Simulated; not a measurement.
Consider MnH2O2 (model structure).

The cell holds 5 atoms: 1 Mn, 2 O and 2 H. Cell: a = 3.458 Å, b = 3.408 Å, c = 19.070 Å, α = 90.0°, β = 90.0°, γ = 59.5°. All Mg replaced by Mn in a single layer of MgH2O2. Vacuum lies along c.

```xyz
5
Lattice="3.4583 -0.0060 0.0000 1.7353 2.9328 0.0000 0.0000 0.0000 19.0700" Properties=species:S:1:pos:R:3
Mn    1.6527    1.0593    9.5350
O    -0.0784    0.0838   10.6032
O     3.3838    2.0348    8.4668
H     3.3797    0.0777   11.5700
H     3.3840    2.0350    7.5000
```

Method: DFT, PBE+U, plane-wave PAW, default files, scalar-relativistic, independent-particle optical response without local fields. Run with response mesh 12×12×1, line width 0.1 eV, cutoff 420 eV, Gaussian occupations, smearing width 0.02 eV, geometry relaxed, collinear spin, starting moments 4 0 0 0 0 μB. The run is spin-polarised. Values taken over the cell's volume include its vacuum. The atoms keep their fractional positions in the strained cell; they aren't relaxed. Excitons and phonon-assisted transitions are missing, and so are local fields.

What does the calculation give for the absorbance of the free sheet against photon energy?

Light drives vertical transitions, so the absorption sets in only above the least direct gap, 1.61 eV, apart from the broadening. The most distinct maxima of the absorbance of the free sheet (E ∥ x) lie at 6.75, 8.05, 8.60 and 11.70 eV, the highest at 11.7 eV. It passes 3 % of its top at 2.35 eV.

Absorbance of the free sheet against photon energy; read off at these points:

```
photon energy (eV)  E ∥ x (%)  E ∥ y (%)
             1.500     2.8e-4     2.1e-4
             1.750     0.0290     0.0244
             2.000     0.0732     0.0649
             2.250      0.129      0.175
             2.500      0.472      0.453
             2.750      0.414      0.390
             3.000      0.374      0.353
             3.250      0.351      0.331
             3.500      0.522      0.658
             3.750       1.53       1.56
             4.000       1.46       1.39
             4.250       1.38       1.36
             4.500       1.25       1.18
             4.750       1.10       1.04
             5.000       1.03      0.992
             5.250       1.40       1.42
             5.500       1.61       1.49
             5.750       1.32       1.22
             6.000       1.60       1.56
             6.250       1.74       1.75
             6.500       2.85       2.69
             6.750       4.10       4.01
             7.000       3.35       3.60
             7.250       4.00       4.07
             7.500       4.35       4.22
             7.750       5.15       4.77
             8.000       5.75       5.31
             8.050       5.81       5.49
             8.250       4.36       4.51
             8.500       5.48       4.95
             8.600       6.16       5.81
             8.750       5.56       5.28
             9.000       4.78       5.14
             9.250       3.98       4.02
             9.500       3.08       3.24
             9.750       3.18       3.13
             9.950       3.86       3.99
            10.000       3.78       3.87
            10.250       3.43       3.66
            10.500       3.39       3.50
            10.750       4.29       4.30
            11.000       4.82       4.81
            11.250       5.07       5.04
            11.500       5.56       5.28
            11.700       6.76       6.89
            11.750       6.70       6.76
            12.000       6.54       6.46
```

Cost of the run (SCF and optical response, PBE+U, spin-polarised, MnH2O2, 5 atoms, k-mesh 9×9×1, cutoff 420 eV, dense mesh 12×12×1): 63 s of wall time on 4 threads of Intel Xeon Platinum 8488C (Sapphire Rapids), shared host.

[Logs are printed without paths, hosts, clocks, repeated set-up lines and the standing remarks that a program may print on its own settings, such as how far it seeks lower states.]

[Hosts, paths, dates, database ids (printed as entryN), source tags and the programs' standing remarks are cut or masked in the printed files.]
